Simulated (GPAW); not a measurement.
# A resonance of the O K edge of Cs2O (R-3m) against bond length

The cell was scaled uniformly, with the atoms at fixed fractional places, and the O K spectrum of atom 3 (6 Cs at 2.86 Å (octahedral, site symmetry -3m) at V × 1) was computed each time (GPAW, LDA, full core hole (charged cell), 9-atom cell with 6.8 Å between holes, 3×3×3 k points, dipole transitions, Gaussian full width 0.9 eV up to 4 eV, rising linearly to 3.5 eV at 25 eV). One of the maxima over 12 eV that can be followed through the series is drawn at random; its energy counts from each run's own zero, the lowest empty level, and is refined by a parabola through three grid points.

| volume | nearest distance R (Å) | maximum (eV) |
| --- | --- | --- |
| V × 0.91 | 2.774 | 19.02 |
| V × 0.97 | 2.834 | 18.46 |
| V × 1 | 2.863 | ? |
| V × 1.03 | 2.891 | 17.93 |

**Question.** A scattering resonance should follow E = a + b/R². Fit this to the given rows and predict the maximum at V × 1.

With x = 1/R²: 0.12995, 0.12451 and 0.11965 Å⁻², mean 0.12470; the mean of E is 18.470 eV. Σ(x − x̄)(E − Ē) = 0.005616 and Σ(x − x̄)² = 5.31e-05, so b = 105.8 eV Å² and a = 18.470 − 105.8 × 0.12470 = 5.28 eV. The line passes the given rows within 0.01 eV. At R = 2.863 Å, x = 0.12200 and E = 18.18 eV. The run gives 18.19 eV: the interpolation misses by -0.01 eV, against a total move of 1.09 eV over the series. The offset a shouldn't be read as the rule's energy origin: the zero itself moves with volume. Over so small a range of R any smooth trend fits this form. The mesh is coarse (0.35 Å⁻¹ between points), so small maxima may be mesh ripples. Lifetime broadening is put in by hand, and intensities beyond about 20 eV depend on it and on the partial waves.

Measured cost of this study's runs, whether or not they are used above (GPAW, LDA, Cs2O, cutoff 500 eV), all on 2 MPI ranks of Arm Neoverse V2, shared host:

| run | atoms | k-mesh | spectrum's k-mesh | empty bands | core hole | wall time |
| --- | --- | --- | --- | --- | --- | --- |
| SCF | 3 | 7×7×7 | – | – | – | 78 s |
| core-level spectrum | 9 | 2×2×2 | 3×3×3 | 180 | FCH | 4.6 min |
| core-level spectrum | 9 | 2×2×2 | 3×3×3 | 164 | FCH | 3.7 min |
| core-level spectrum | 9 | 2×2×2 | 3×3×3 | 174 | FCH | 4.1 min |
| core-level spectrum | 9 | 2×2×2 | 3×3×3 | 185 | FCH | 4.9 min |

[Hosts, paths, dates, database ids (printed as entryN), source tags and the programs' standing remarks are cut or masked in the printed files.]

[Lists of maxima count a maximum above −3 eV only where it reaches 4 % of the highest in the window and stands out from its surroundings by 2 % of it (1.5 % where it reaches 55 %); shoulders and weaker maxima are passed over, and of the rest the first, up to two pre-edge ones and the few strongest are named.]
